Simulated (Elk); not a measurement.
**Optical conductivity and Kerr rotation of MnGa4**

How strongly does MnGa4 turn reflected light?

Calculated with Elk 11.2.3 (patched build); PBE; all-electron APW+lo, Dirac cores, scalar-relativistic bands with second-variational spin-orbit coupling.

## 1. The starting structure

Symmetry: Im-3m, No. 229, cubic system. The conventional cell has a = 5.544 Å, b = 5.544 Å, c = 5.544 Å, α = 90.00°, β = 90.00°, γ = 90.00°. Mn has 8 Ga at 2.40 Å nearest. Nearest to Ga lie 2 Mn at 2.40 Å. Farther neighbours are not listed.

The cell comes from a database of computed structures and need not be the stable phase.

## 2. Self-consistent run

In a ferromagnet the Kerr effect comes from exchange splitting and spin–orbit coupling together. The parallel order is imposed here; no other order was tried.

In this input [111] lies along z, the axis of the moments and of the light.

The last three numbers of an atom's line are a seed field in its sphere. It points against the wanted moment and shrinks by the factor reducebf each loop.

elk.in

```
tasks
  0
  15
  33
  73

xctype
  20

rgkmax
  7.0

nempty
  14

swidth
  0.003

reducebf
  0.5

epsengy
  1e-05

maxscl
  100

lmaxi
  3

lmaxapw
  12

lmaxo
  8

spinpol
  .true.

spinorb
  .true.

cmagz
  .true.

sppath
  './'

avec
  -8.26226253065 2.21386657275 3.02419797895
  2.21386657275 -8.26226253065 3.02419797895
  6.04839595792 6.04839595792 3.02419797895

atoms
  2
  'Mn.in'
  1
  0.0000000000 0.0000000000 0.0000000000   0.000000 0.000000 -0.262500
  'Ga.in'
  4
  0.0000000000 0.0000000000 0.5000000000   0.000000 0.000000 0.000000
  0.0000000000 0.5000000000 0.0000000000   0.000000 0.000000 0.000000
  0.5000000000 0.0000000000 0.0000000000   0.000000 0.000000 0.000000
  0.5000000000 0.5000000000 0.5000000000   0.000000 0.000000 0.000000

ngridk
  6 6 6

plot3d
  0 0 0
  1 0 0
  0 1 0
  0 0 1
  25 25 25
```

Command:

```console
$ OMP_NUM_THREADS=4 elk
```

Numbers of over 12 decimals in the logs are rounded to 6 here.

Log:

```text
Warning(gndstate): core states of species 2 leak from the muffin-tin :   0.1707768060E-02
Warning(chksvso): spin-orbit splittings by the second variation are low [figures from our tests cut]: local-orbitals by j (lorbdm 7 and 8, zora) mend levels alone

--- INFO.OUT ---
┌─────────────────────────┐
│ Elk code version 11.2.3 │
└─────────────────────────┘

All units are atomic (Hartree, Bohr, etc.)

┌─────────────────────────────────────────────────┐
│ Ground-state run starting from atomic densities │
└─────────────────────────────────────────────────┘

Lattice vectors :
  -8.262262531       2.213866573       3.024197979
   2.213866573      -8.262262531       3.024197979
   6.048395958       6.048395958       3.024197979

Species : 1 (Mn)
 parameters loaded from : Mn.in
 name : manganese
 nuclear charge    :   -25.00000000
 electronic charge :    25.00000000
 atomic mass :    100145.9370
 muffin-tin radius :    2.243148484
 number of radial points in muffin-tin :    993
 inner part over the whole radius :   0.9996597276E-02
 number on inner part of muffin-tin    :    699
 approximate nuclear radius :   0.7074591925E-04
 number of mesh points to nuclear radius :    331
 atomic positions (lattice), magnetic fields (Cartesian) :
  1 :   0.00000000  0.00000000  0.00000000    0.00000000  0.00000000 -0.26250000

Species : 2 (Ga)
 parameters loaded from : Ga.in
 name : gallium
 nuclear charge    :   -31.00000000
 electronic charge :    31.00000000
 atomic mass :    127097.2539
 muffin-tin radius :    2.243148484
 number of radial points in muffin-tin :    993
 inner part over the whole radius :   0.9993306840E-02
 number on inner part of muffin-tin    :    701
 approximate nuclear radius :   0.7562051033E-04
 number of mesh points to nuclear radius :    340
 atomic positions (lattice), magnetic fields (Cartesian) :
  1 :   0.00000000  0.00000000  0.50000000    0.00000000  0.00000000  0.00000000
  2 :   0.00000000  0.50000000  0.00000000    0.00000000  0.00000000  0.00000000
  3 :   0.50000000  0.00000000  0.00000000    0.00000000  0.00000000  0.00000000
  4 :   0.50000000  0.50000000  0.50000000    0.00000000  0.00000000  0.00000000

Total number of atoms per unit cell :    5
Total muffin-tin volume :    236.3919488
 ratio of muffin-tin to unit cell volume :   0.4112066706

Spin treatment :
 spin-polarised
 spin-orbit coupling
 global magnetic field (Cartesian) :    0.000000000       0.000000000       0.000000000
 collinear magnetisation in z-direction

Number of Bravais lattice symmetries :   48
Number of crystal symmetries         :    6
Crystal has inversion symmetry
Real symmetric eigensolver will be used

k-point grid :      6     6     6
k-point offset :    0.000000000       0.000000000       0.000000000
k-point set is reduced with full crystal symmetry group
Total number of k-points :       40

Muffin-tin radius times maximum |G+k| :    7.000000000
 using average radius
Maximum |G+k| for APW functions       :    3.120613749
Maximum (1/2)|G+k|²                   :    4.869115084
Maximum |G| for potential and density :    12.00000000
Constant for pseudocharge density :    7
 order of it for each species :   14  14
 order of it for pair densities of each species (exact exchange by exxq0 0: 16) :   10  10
Radial integration step length :    1

G-vector grid sizes :     35    35    35
Number of G-vectors :    16757

Maximum angular momentum used for
 APW functions            :   12
 outer part of muffin-tin :    8
 inner part of muffin-tin :    3

Number of empty states         :     70
Total number of valence states :    208
Total number of core states    :     82

Third-order local-orbitals added for an l without core states : T
Total number of local-orbitals :     99

Exchange-correlation functional :     20     0     0
 Perdew-Burke-Ernzerhof, Phys. Rev. Lett. 77, 3865 (1996)
 gradient requirement :    1
 generalised gradient approximation (GGA)

Smearing type :    3
 Fermi-Dirac
Smearing width :   0.3000000000E-02
Effective electronic temperature (K) :    947.3250744

Mixing type :    3
 Broyden mixing, J. Phys. A: Math. Gen. 17, L317 (1984)

Kohn-Sham potential initialised from atomic data

┌──────────────────────────────┐
│ Self-consistent loop started │
└──────────────────────────────┘

┌─────────────────┐
│ Loop number : 1 │
└─────────────────┘

Energies :
 Fermi                       :     0.129838
 sum of occupied eigenvalues :     -5144.0958868994
 electron kinetic            :      9108.6445064481
 core electron kinetic       :      8447.3697562637
 Coulomb                     :     -17687.384434354
 Coulomb potential           :     -13761.998323330
 nuclear-nuclear             :     -1268.2960072405
 electron-nuclear            :     -19111.056953377
 Hartree                     :      2691.9685262630
 Madelung                    :     -10806.385272689
 xc potential                :     -490.68372443765
 xc effective B-field        :    -0.26692628647875E-01
 external B-field            :      0.000000
 exchange                    :     -348.93762906890
 correlation                 :     -7.206997
 electron entropic           :    -0.11474840987998E-02
 total energy                :     -8934.8857018598
 (external B-field energy excluded from total)

Density of states at Fermi energy :    35.82145627
 (states/Hartree/unit cell)

Estimated indirect band gap :   0.4320584542E-02
 from k-point 2 to k-point 30
Estimated direct band gap   :   0.1840632022E-01
 at k-point 21

Charges :
 core                        :    82.00000000
 valence                     :    67.00000000
 interstitial                :    6.683069485
 muffin-tins (core leakage)
  species : 1 (Mn)
   atom 1                    :    25.84901478     ( -0.2207848429E-06)
  species : 2 (Ga)
   atom 1                    :    29.11698150     (  0.1790612753E-02)
   atom 2                    :    29.11698150     (  0.1790612753E-02)
   atom 3                    :    29.11698150     (  0.1790612753E-02)
   atom 4                    :    29.11697124     (  0.1790612752E-02)
 total in muffin-tins        :    142.3169305
 total calculated charge     :    148.9928182
 total charge                :    149.0000000
 error                       :   0.7181768190E-02

Moments :
 interstitial                :  -0.3152284618E-01
 muffin-tins
  species : 1 (Mn)
   atom 1                    :    1.103884544
  species : 2 (Ga)
   atom 1                    :  -0.2288331121E-01
   atom 2                    :  -0.2288331121E-01
   atom 3                    :  -0.2288331121E-01
   atom 4                    :  -0.2282116764E-01
 total in muffin-tins        :    1.012413443
 total moment                :   0.9808905970

[... earlier loops left out ...]

┌──────────────────┐
│ Loop number : 23 │
└──────────────────┘

Energies :
 Fermi                       :     0.251676
 sum of occupied eigenvalues :     -5133.5200399656
 electron kinetic            :      9103.9169368346
 core electron kinetic       :      8447.1029124565
 Coulomb                     :     -17683.905616459
 Coulomb potential           :     -13775.727974675
 nuclear-nuclear             :     -1268.2960072405
 electron-nuclear            :     -19089.678633934
 Hartree                     :      2674.0690247148
 Madelung                    :     -10796.041629122
 xc potential                :     -461.70088435794
 xc effective B-field        :    -0.81177352948574E-02
 external B-field            :      0.000000
 exchange                    :     -347.95793592390
 correlation                 :     -7.201392
 electron entropic           :    -0.16242831529603E-02
 total energy                :     -8935.1496316814
 (external B-field energy excluded from total)

Density of states at Fermi energy :    51.79037150
 (states/Hartree/unit cell)

Estimated indirect band gap :   0.1206956218E-02
 from k-point 22 to k-point 22
Estimated direct band gap   :   0.1206956218E-02
 at k-point 22

Charges :
 core                        :    82.00000000
 valence                     :    67.00000000
 interstitial                :    7.623319724
 muffin-tins (core leakage)
  species : 1 (Mn)
   atom 1                    :    23.81510773     ( -0.2207854575E-06)
  species : 2 (Ga)
   atom 1                    :    29.39039829     (  0.1707744315E-02)
   atom 2                    :    29.39039829     (  0.1707744315E-02)
   atom 3                    :    29.39039829     (  0.1707744315E-02)
   atom 4                    :    29.39037767     (  0.1707768060E-02)
 total in muffin-tins        :    141.3766803
 total calculated charge     :    148.9931392
 total charge                :    149.0000000
 error                       :   0.6860810335E-02

Moments :
 interstitial                :  -0.1999033818E-01
 muffin-tins
  species : 1 (Mn)
   atom 1                    :   0.5576906382
  species : 2 (Ga)
   atom 1                    :  -0.1469938784E-01
   atom 2                    :  -0.1469938784E-01
   atom 3                    :  -0.1469938784E-01
   atom 4                    :  -0.1469002377E-01
 total in muffin-tins        :   0.4989024509
 total moment                :   0.4789121127

┌──────────────────────────────┐
│ Self-consistent loop stopped │
└──────────────────────────────┘

Warning : core states of species 2 leak from the muffin-tin :   0.1707768060E-02

Wrote STATE.OUT
```

Run time: 17 min. Hardware: 4 threads of Arm Neoverse V1, shared host; peak memory 0.73 GiB.

Spin moment in the muffin-tin sphere by atom:

```
atom  spin moment in the muffin-tin sphere (μB)
 Mn1                                      0.558
 Ga2                                     -0.015
 Ga3                                     -0.015
 Ga4                                     -0.015
 Ga5                                     -0.015
```

This step gave:

| Item | Value |
| --- | --- |
| density of states at the Fermi level | 1.903 states/eV/cell |
| moment between the spheres | -0.01999 μB |
| magnetization | 0.4789 μB |
| final state | ferromagnetic |

After 23 cycles the largest moment stands at 0.558 μB.

Orbital moment <L> in the sphere by atom:

```
atom   x (μB)   y (μB)   z (μB)    size
 Mn1   0.0000   0.0000  -0.0047  0.0047
 Ga2  -0.0001  -0.0001   0.0001  0.0002
 Ga3   0.0000   0.0001   0.0001  0.0001
 Ga4   0.0001   0.0000   0.0001  0.0001
 Ga5   0.0000   0.0000  -0.0003  0.0003
```

## 3. States and momentum matrix elements on a finer mesh

Optical spectra need more k points than the density, so the states are solved once on a finer mesh in the saved potential.

Changes to elk.in since step 2:

```diff
@@ -1,6 +1,4 @@
 tasks
-  0
-  15
-  33
-  73
+  1
+  120
 
@@ -25,3 +23,3 @@
 maxscl
-  100
+  1
 
@@ -57,3 +55,3 @@
   1
-  0.0000000000 0.0000000000 0.0000000000   0.000000 0.000000 -0.262500
+  0.0000000000 0.0000000000 0.0000000000   0.000000 0.000000 -0.000262
   'Ga.in'
@@ -66,9 +64,2 @@
 ngridk
-  6 6 6
-
-plot3d
-  0 0 0
-  1 0 0
-  0 1 0
-  0 0 1
-  25 25 25
+  10 10 10
```

Command:

```console
$ OMP_NUM_THREADS=4 elk
```

Log:

```text
Warning(gndstate): core states of species 2 leak from the muffin-tin :   0.1707768062E-02
Warning(chksvso): spin-orbit splittings by the second variation are low [figures from our tests cut]: local-orbitals by j (lorbdm 7 and 8, zora) mend levels alone

--- INFO.OUT ---
┌─────────────────────────┐
│ Elk code version 11.2.3 │
└─────────────────────────┘

All units are atomic (Hartree, Bohr, etc.)

┌──────────────────────────────────────────┐
│ Ground-state run resuming from STATE.OUT │
└──────────────────────────────────────────┘

Lattice vectors :
  -8.262262531       2.213866573       3.024197979
   2.213866573      -8.262262531       3.024197979
   6.048395958       6.048395958       3.024197979

Species : 1 (Mn)
 muffin-tin radius :    2.243148484
 atomic positions (lattice), magnetic fields (Cartesian) :
  1 :   0.00000000  0.00000000  0.00000000    0.00000000  0.00000000  0.00000000

Species : 2 (Ga)
 muffin-tin radius :    2.243148484
 atomic positions (lattice), magnetic fields (Cartesian) :
  1 :   0.00000000  0.00000000  0.50000000    0.00000000  0.00000000  0.00000000
  2 :   0.00000000  0.50000000  0.00000000    0.00000000  0.00000000  0.00000000
  3 :   0.50000000  0.00000000  0.00000000    0.00000000  0.00000000  0.00000000
  4 :   0.50000000  0.50000000  0.50000000    0.00000000  0.00000000  0.00000000

Total number of atoms per unit cell :    5
Total muffin-tin volume :    236.3919488
 ratio of muffin-tin to unit cell volume :   0.4112066706

Spin treatment :
 spin-polarised
 spin-orbit coupling
 global magnetic field (Cartesian) :    0.000000000       0.000000000       0.000000000
 collinear magnetisation in z-direction

Number of Bravais lattice symmetries :   48
Number of crystal symmetries         :    6
[...]
Hartree                     :      2673.9777645417
 Madelung                    :     -10795.980513070
 xc potential                :     -461.60538257613
 xc effective B-field        :    -0.85130052715092E-02
 external B-field            :      0.000000
 exchange                    :     -347.95303803664
 correlation                 :     -7.201361
 electron entropic           :    -0.18454214018614E-02
 total energy                :     -8935.1484122530
 (external B-field energy excluded from total)

Density of states at Fermi energy :    61.18043874
 (states/Hartree/unit cell)

Estimated indirect band gap :   0.2004703295E-02
 from k-point 162 to k-point 24
Estimated direct band gap   :   0.3795224937E-02
 at k-point 64

Charges :
 core                        :    82.00000000
 valence                     :    67.00000000
 interstitial                :    7.627734940
 muffin-tins (core leakage)
  species : 1 (Mn)
   atom 1                    :    23.80647145     ( -0.2207846617E-06)
  species : 2 (Ga)
   atom 1                    :    29.39145254     (  0.1707744316E-02)
   atom 2                    :    29.39145254     (  0.1707744316E-02)
   atom 3                    :    29.39145254     (  0.1707744316E-02)
   atom 4                    :    29.39143600     (  0.1707768062E-02)
 total in muffin-tins        :    141.3722651
 total calculated charge     :    148.9931427
 total charge                :    149.0000000
 error                       :   0.6857279909E-02

Moments :
 interstitial                :  -0.1008148244E-02
 muffin-tins
  species : 1 (Mn)
   atom 1                    :   0.5726621396
  species : 2 (Ga)
   atom 1                    :  -0.1134677329E-01
   atom 2                    :  -0.1134677329E-01
   atom 3                    :  -0.1134677329E-01
   atom 4                    :  -0.1133974322E-01
 total in muffin-tins        :   0.5272820765
 total moment                :   0.5262739282

┌──────────────────────────────┐
│ Self-consistent loop stopped │
└──────────────────────────────┘

Warning : core states of species 2 leak from the muffin-tin :   0.1707768062E-02
```

Elapsed: 6.1 min, on 4 threads; peak memory 1.3 GiB.

This step gave:

```yaml
magnetization: 0.5263 μB
largest_moment: 0.5727 μB
```

(Part 1 of 2 ends here.)

[Logs and program files are shortened in this print: banners, set-up blocks, solver, clock and traceback lines can be left out without a mark of their own.]

[Logs are printed without paths, hosts, clocks, repeated set-up lines and the standing remarks that a program may print on its own settings, such as how far it seeks lower states.]

[Hosts, paths, dates, database ids (printed as entryN), source tags and the programs' standing remarks are cut or masked in the printed files.]

[Where a cell is said to come from a database of computed structures, the database is the Materials Project.]
